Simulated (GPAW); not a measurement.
# WC (Qusongite): what the settings do to the optical spectrum

Aim: to see which settings the spectrum of WC (Qusongite) depends on, and what each costs.

Program: GPAW 26.7.0. Level of theory: DFT, LDA, plane-wave PAW (GPAW data sets), scalar-relativistic, RPA, optical limit. Results are calculated unless marked as measured.

### Step 1. Starting point

Symmetry: P-6m2, No. 187, hexagonal system. The conventional cell has a = 2.907 Å, b = 2.907 Å, c = 2.837 Å, α = 90.00°, β = 90.00°, γ = 120.00°. W has 6 C at 2.20 Å nearest. Nearest to C lie 6 W at 2.20 Å. Farther neighbours are not listed.

Coordinates:

```cif
data_structure
_symmetry_space_group_name_H-M 'P 1'
_symmetry_Int_Tables_number 1
_cell_length_a 2.9065
_cell_length_b 2.9065
_cell_length_c 2.8366
_cell_angle_alpha 90.000
_cell_angle_beta 90.000
_cell_angle_gamma 120.000
_cell_volume 20.75
loop_
_atom_site_label
_atom_site_type_symbol
_atom_site_fract_x
_atom_site_fract_y
_atom_site_fract_z
_atom_site_occupancy
W1 W 0.00000 0.00000 0.00000 1
C2 C 0.66667 0.33333 0.50000 1
```

### Step 2. Ground state

The self-consistent density comes first; it also tells whether there is a gap, which decides the occupations and the need for a Drude term.

This step: DFT, LDA, plane-wave PAW (GPAW data sets), scalar-relativistic, ground state (GPAW 26.7.0).

gs.py reads:

```python
from ase import Atoms
from ase.dft.bandgap import bandgap
from gpaw import GPAW, PW, FermiDirac

atoms = Atoms(['W', 'C'],
              cell=[[2.906500000000, 0.000000000000, 0.000000000000],
                    [-1.453250000000, 2.517102836100, 0.000000000000],
                    [0.000000000000, 0.000000000000, 2.836600000000]],
              scaled_positions=[[0.000000000000, 0.000000000000, 0.000000000000],
                                [0.666666666667, 0.333333333333, 0.500000000000]],
              pbc=[True, True, True])
atoms.calc = GPAW(mode=PW(450), xc='LDA', kpts={'size': (9, 9, 8), 'gamma': True},
                  occupations=FermiDirac(0.05), maxiter=150, txt='gs.txt')
print('energy (eV)', atoms.get_potential_energy())
print('Fermi level (eV)', atoms.calc.get_fermi_level())
print('valence electrons', atoms.calc.get_number_of_electrons())
print('gap (eV)', bandgap(atoms.calc, output=None)[0])
print('direct gap (eV)', bandgap(atoms.calc, direct=True, output=None)[0])
atoms.calc.write('gs.gpw')
```

Command:

```
$ OMP_NUM_THREADS=1 python gs.py
```

Numbers of over 12 decimals in the logs are rounded to 6 here.

Output:

```text
__  _  _
 | _ |_)|_||  |
 |__||  | ||/\| - 26.7.0

Versions:
  Python: 3.12.14
  ASE:    3.29.0
  Numpy:  2.5.5
  Scipy:  1.18.1
  Libxc:  7.0.0

Input parameters:
  mode=PW(ecut=450.000000),
  kpts=MonkhorstPack(size=(9, 9, 8), gamma=True),
  maxiter=150,
  occupations=Occupations(name='fermi-dirac', width=0.05, fixmagmom=False),
  xc=XC(name='LDA')

Diagonalizing LCAO Hamiltonian
Converting LCAO to pw mode

[...]
| band index |      eig [eV] | occ [0-2] |
|          0 |       -59.936 |     2.000 |
|          1 |       -24.179 |     2.000 |
|          2 |       -24.064 |     2.000 |
[...]
|         13 |        20.323 |     0.000 |
|         14 |        28.215 |     0.000 |

No gap
No difference between direct/indirect transitions

--- standard output ---
energy (eV) -23.442162
Fermi level (eV) 13.806429
valence electrons 18.0
gap (eV) 0.0
direct gap (eV) 0.0
[key lines of the parts left out:]
Converged in 8 steps
Free energy:     -23.443803
dipole moment: (-4.692787, -9.834702, -10.602233)  # |e|*Ang
```

The job ended after 7.7 s (1 thread of Arm Neoverse V1, shared host; peak memory 0.13 GiB).

This step gave:

```
energy       : -23.44 eV
Fermi energy : 13.81 eV
electrons    : 18
```

There are states at the Fermi level within the smearing, so the occupations stay smeared and the carriers get a Drude term.

### Step 3. Bands for the response

The response needs many more empty bands than the density does.

This step: DFT, LDA, plane-wave PAW (GPAW data sets), scalar-relativistic, bands at fixed density (GPAW 26.7.0).

nscf.py reads:

```python
from ase.dft.bandgap import bandgap
from gpaw import GPAW, FermiDirac

calc = GPAW('gs.gpw').fixed_density(kpts={'size': (18, 18, 18), 'gamma': True}, nbands=28, convergence={'bands': 22},
                                    occupations=FermiDirac(0.05), txt='nscf.txt')
print('gap (eV)', bandgap(calc, output=None)[0])
print('direct gap (eV)', bandgap(calc, direct=True, output=None)[0])
print('top band over the Fermi level (eV)', min(calc.get_eigenvalues(kpt=k)[21] for k in range(len(calc.get_ibz_k_points()))) - calc.get_fermi_level())
calc.write('full.gpw', mode='all')
```

Command:

```
$ OMP_NUM_THREADS=1 python nscf.py
```

Output:

```text
Diagonalizing LCAO Hamiltonian
Converting LCAO to pw mode
convergence criteria:
- Maximum integral of absolute [eigenst]ate change: 4e-08 eV^2 / valence electron
maximum number of iterations: 150

SCF iterations
|iter     |      energy | eigst |  dens |
|iter:   1||             | +2.54 |       |
|iter:   2||             | +0.33 |       |
|iter:   3||             | -1.78 |       |
|iter:   4||             | -3.50 |       |
|iter:   5||             | -5.39 |       |
|iter:   6||             | -7.03 |       |
|iter:   7||             | -8.03c|       |
SCF steps: 7
  __  _  _
 | _ |_)|_||  |
 |__||  | ||/\| - 26.7.0

Versions:
  Python: 3.12.14
  ASE:    3.29.0
  Numpy:  2.5.5
  Scipy:  1.18.1
  Libxc:  7.0.0

Input parameters:
  mode=PW(ecut=450.000000),
  convergence={'bands': 22},
  gpts=array([15, 15, 14]),
  kpts=MonkhorstPack(size=(18, 18, 18), gamma=True),
  maxiter=150,
  nbands=28,
  occupations=Occupations(name='fermi-dirac', width=0.05, fixmagmom=False),
  parallel={},
  xc=XC(name='LDA')

--- standard output ---
gap (eV) 0.0
direct gap (eV) 0.0
top band over the Fermi level (eV) 29.145142
```

Elapsed: 58 s, on 1 thread; peak memory 0.25 GiB.

### Step 4. Dielectric function, RPA

Local fields let the induced charge screen the field inside the cell, which as a rule lowers ε, most along directions where the density is uneven.

This step: DFT, LDA, plane-wave PAW (GPAW data sets), scalar-relativistic, RPA, optical limit (GPAW 26.7.0).

df.py reads:

```python
from gpaw.response.df import DielectricFunction

df = DielectricFunction('full.gpw', frequencies={'type': 'nonlinear', 'domega0': 0.03, 'omega2': 8},
                        ecut=50,
                        eta=0.1,
                        nbands=22,
                        rate=0.05,
                        txt='df.txt')
for direction in ['x', 'z']:
    df.get_dielectric_function(xc='RPA', direction=direction, filename=f'df_{direction}.csv')
```

Command:

```
$ OMP_NUM_THREADS=1 python df.py
```

Output:

```text
Using integrator: PointIntegrator
NonLinearFrequencyDescriptor(from 0.000 to 107.836 eV, 547 points)
Nonperiodic BCs:  [False False False]
Using integrator: PointIntegrator
NonLinearFrequencyDescriptor(from 0.000 to 107.836 eV, 547 points)
Nonperiodic BCs:  [False False False]
Using integrator: PointIntegrator

Calculating chi0 body with:
    Ground state adapter containing:
    Number of spins: 1
    Number of kpoints: 5832
    Number of irreducible kpoints: 370
    Number of completely occupied states: 8
    Number of partially occupied states: 10

[...]
Integral kind: spectral function wings

Calculating drude chi0 with:
    Number of frequency points:547
    Plasma frequency decay rate: 0.05 eV

    Ground state adapter containing:
    Number of spins: 1
    Number of kpoints: 5832
    Number of irreducible kpoints: 370
    Number of completely occupied states: 8
    Number of partially occupied states: 10

Symmetries of q_c:
    Direct symmetries (Uq -> q): 12
    Indirect symmetries (TUq -> q): 12
In total 24 allowed symmetries.

370 groups of equivalent kpoints. 93.655693% reduction.

Integral kind: intraband
Plasma frequency:
[[3.27+0.j 0.  -0.j 0.  +0.j]
 [0.  -0.j 3.27+0.j 0.  +0.j]
 [0.  +0.j 0.  +0.j 3.17+0.j]]
```

Elapsed: 13 s, on 1 thread; peak memory 0.24 GiB.

The Im ε has structure finer than the step of the table below, so its rows give means over 0.5 eV, whole bins alone (the curve runs from 0.305 to 19.9 eV). Peaks (eV: height): E ∥ x 1.42: 10.4, 3.34: 18.2, 4.11: 17.8, 6.82: 12.9; E ∥ z 1.80: 13.3, 2.86: 24.9, 3.22: 24.5, 7.38: 17.5.

Sum at mesh points, not converged in k. The Im ε by photon energy; means over each step:

```tsv
photon energy (eV)	E ∥ x	E ∥ z
1.0	6.59	4.83
1.5	8.93	9.48
2.0	8.25	10.8
2.5	12.4	16.5
3.0	15.2	23.1
3.5	16.1	19.2
4.0	16.4	14.6
4.5	15.7	13.1
5.0	13.1	14.3
5.5	10.3	13.2
6.0	9.01	12.9
6.5	10.1	11.3
7.0	12.5	13.5
7.5	11.4	15.9
8.0	11.8	10.6
8.5	10.1	6.26
9.0	7.63	4.79
9.5	6.47	4.31
10.0	5.63	3.64
10.5	5.11	3.79
11.0	4.74	3.89
11.5	4.67	4.61
12.0	3.28	4.76
12.5	2.37	5.05
13.0	1.85	4.37
13.5	1.63	3.35
14.0	1.90	3.23
14.5	1.95	3.16
15.0	2.16	3.21
15.5	2.41	2.24
16.0	2.43	1.47
16.5	1.86	1.15
17.0	1.82	1.28
17.5	1.94	1.42
18.0	1.62	1.33
18.5	1.24	1.23
19.0	0.851	1.02
19.5	0.905	0.769
```

### Step 5. Fewer bands

The geometry of step 4 again, with the band count changed.

How many empty bands does the window need?

Edit df.py of step 4 so:

```diff
@@ -5,6 +5,6 @@
                         eta=0.1,
-                        nbands=22,
+                        nbands=13,
                         rate=0.05,
                         txt='df.txt')
-for direction in ['x', 'z']:
+for direction in ['x']:
     df.get_dielectric_function(xc='RPA', direction=direction, filename=f'df_{direction}.csv')
```

Command:

```
$ OMP_NUM_THREADS=1 python df.py
```

Output:

```text
Using integrator: PointIntegrator
NonLinearFrequencyDescriptor(from 0.000 to 83.625 eV, 524 points)
Nonperiodic BCs:  [False False False]
Using integrator: PointIntegrator
NonLinearFrequencyDescriptor(from 0.000 to 83.625 eV, 524 points)
Nonperiodic BCs:  [False False False]
Using integrator: PointIntegrator

Calculating chi0 body with:
    Ground state adapter containing:
    Number of spins: 1
    Number of kpoints: 5832
    Number of irreducible kpoints: 370
    Number of completely occupied states: 8
    Number of partially occupied states: 10

[...]
Integral kind: spectral function wings

Calculating drude chi0 with:
    Number of frequency points:524
    Plasma frequency decay rate: 0.05 eV

    Ground state adapter containing:
    Number of spins: 1
    Number of kpoints: 5832
    Number of irreducible kpoints: 370
    Number of completely occupied states: 8
    Number of partially occupied states: 10

Symmetries of q_c:
    Direct symmetries (Uq -> q): 12
    Indirect symmetries (TUq -> q): 12
In total 24 allowed symmetries.

370 groups of equivalent kpoints. 93.655693% reduction.

Integral kind: intraband
Plasma frequency:
[[3.27+0.j 0.  -0.j 0.  +0.j]
 [0.  -0.j 3.27+0.j 0.  +0.j]
 [0.  +0.j 0.  +0.j 3.17+0.j]]
```

It took 9.2 s on 1 thread; peak memory 0.24 GiB.

The runs together. Table of Im ε by photon energy; read off at these points:

```tsv
photon energy (eV)	base run	fewer bands
0.50	12.1	12.1
1.00	6.15	6.15
1.42	10.3	10.3
1.50	9.08	9.07
2.00	7.32	7.31
2.50	13.6	13.6
3.00	15.1	15.1
3.34	18.2	18.2
3.50	15.4	15.4
4.00	16.2	16.2
4.11	17.8	17.8
4.50	16.2	16.2
5.00	12.7	12.8
5.50	9.92	10.0
6.00	8.40	8.43
6.50	9.86	9.84
6.82	12.9	12.8
7.00	12.2	12.1
7.50	11.1	11.0
8.00	11.6	11.4
8.21	12.3	12.2
8.50	9.76	9.62
9.00	7.68	7.56
9.50	6.54	6.35
10.00	5.74	4.86
10.50	5.17	2.89
11.00	4.63	2.34
11.50	4.80	2.03
12.00	3.15	1.17
12.50	2.34	0.924
13.00	1.87	0.850
13.50	1.61	-
14.00	1.92	-
14.50	1.98	-
15.00	2.14	-
15.50	2.38	-
16.00	2.43	-
16.50	1.78	-
17.00	1.79	-
17.50	1.97	-
18.00	1.59	-
18.50	1.21	-
19.00	0.815	-
19.50	0.911	-
```

The most distinct maxima of the Im ε (base run) lie at 1.42, 3.34, 4.11 and 6.82 eV, the highest at 3.34 eV. 

### Step 6. ALDA kernel

The adiabatic LDA kernel adds short-range exchange and correlation to the response; in crystals it binds no excitons.

This step: DFT, LDA, plane-wave PAW (GPAW data sets), scalar-relativistic, linear-response TDDFT with the ALDA kernel, optical limit (GPAW 26.7.0).

df.py reads:

```python
from gpaw.response.df import DielectricFunction

df = DielectricFunction('full.gpw', frequencies={'type': 'nonlinear', 'domega0': 0.03, 'omega2': 8},
                        ecut=50,
                        eta=0.1,
                        nbands=22,
                        rate=0.05,
                        txt='df.txt')
for direction in ['x']:
    df.get_dielectric_function(xc='ALDA', direction=direction, filename=f'df_{direction}.csv')
```

Command:

```
$ OMP_NUM_THREADS=1 python df.py
```

Output:

```text
Using integrator: PointIntegrator
NonLinearFrequencyDescriptor(from 0.000 to 107.836 eV, 547 points)
Nonperiodic BCs:  [False False False]
Using integrator: PointIntegrator
NonLinearFrequencyDescriptor(from 0.000 to 107.836 eV, 547 points)
Nonperiodic BCs:  [False False False]
Using integrator: PointIntegrator

Calculating chi0 body with:
    Ground state adapter containing:
    Number of spins: 1
    Number of kpoints: 5832
    Number of irreducible kpoints: 370
    Number of completely occupied states: 8
    Number of partially occupied states: 10

[...]
Integral kind: spectral function wings

Calculating drude chi0 with:
    Number of frequency points:547
    Plasma frequency decay rate: 0.05 eV

    Ground state adapter containing:
    Number of spins: 1
    Number of kpoints: 5832
    Number of irreducible kpoints: 370
    Number of completely occupied states: 8
    Number of partially occupied states: 10

Symmetries of q_c:
    Direct symmetries (Uq -> q): 12
    Indirect symmetries (TUq -> q): 12
In total 24 allowed symmetries.

370 groups of equivalent kpoints. 93.655693% reduction.

Integral kind: intraband
Plasma frequency:
[[3.27+0.j 0.  -0.j 0.  +0.j]
 [0.  -0.j 3.27+0.j 0.  +0.j]
 [0.  +0.j 0.  +0.j 3.17+0.j]]
```

Run time: 14 s. Hardware: 1 thread; peak memory 0.39 GiB.

The Im ε has structure finer than the step of the table below, so its rows give means over 1 eV, whole bins alone (the curve runs from 0.305 to 19.9 eV). Peaks (eV: height): base run 1.4: 10.4, 3.3: 18.2, 4.1: 17.8, 6.8: 12.9; ALDA kernel 1.4: 10.4, 3.3: 18.2, 4.1: 17.8, 6.8: 12.9, 8.2: 12.6.

The runs together. Im ε against photon energy; means over each step:

```tsv
photon energy (eV)	base run	ALDA kernel
1	7.61	7.64
2	9.25	9.31
3	15.2	15.2
4	16.1	16.0
5	13.0	12.9
6	9.27	9.24
7	12.0	12.0
8	11.3	11.4
9	7.76	7.82
10	5.72	5.71
11	4.81	4.79
12	3.42	3.36
13	1.89	1.87
14	1.86	1.89
15	2.17	2.21
16	2.32	2.36
17	1.84	1.86
18	1.63	1.64
19	0.918	0.928
```

### Step 7. What came out

**Reading.** The carriers' damping of 0.05 eV is typed, not computed; it shapes the response at the lowest energies. Spin-orbit coupling is left out although heavy atoms are present. In this version of GPAW the matrix elements of the optical limit are incomplete, which can lower ε − 1 by up to a tenth where first-row anions or d states rule, and shift it by more in d metals. GPAW's carrier term has the form −ωp²/(ω + i·rate)², which damps like twice the rate and fails at low energy, so the curves leave the lowest energies out. In the base run the sum runs over mesh points 0.14 Å⁻¹ apart with no interpolation, so peaks are partly noise of the mesh, and the Drude plasma energy, a sum over the Fermi surface, isn't converged.

[Machine, clock and banner lines and Python warnings are left out of the logs.]

[Logs are printed without paths, hosts, clocks, repeated set-up lines and the standing remarks that a program may print on its own settings, such as how far it seeks lower states.]

[Hosts, paths, dates, database ids (printed as entryN), source tags and the programs' standing remarks are cut or masked in the printed files.]
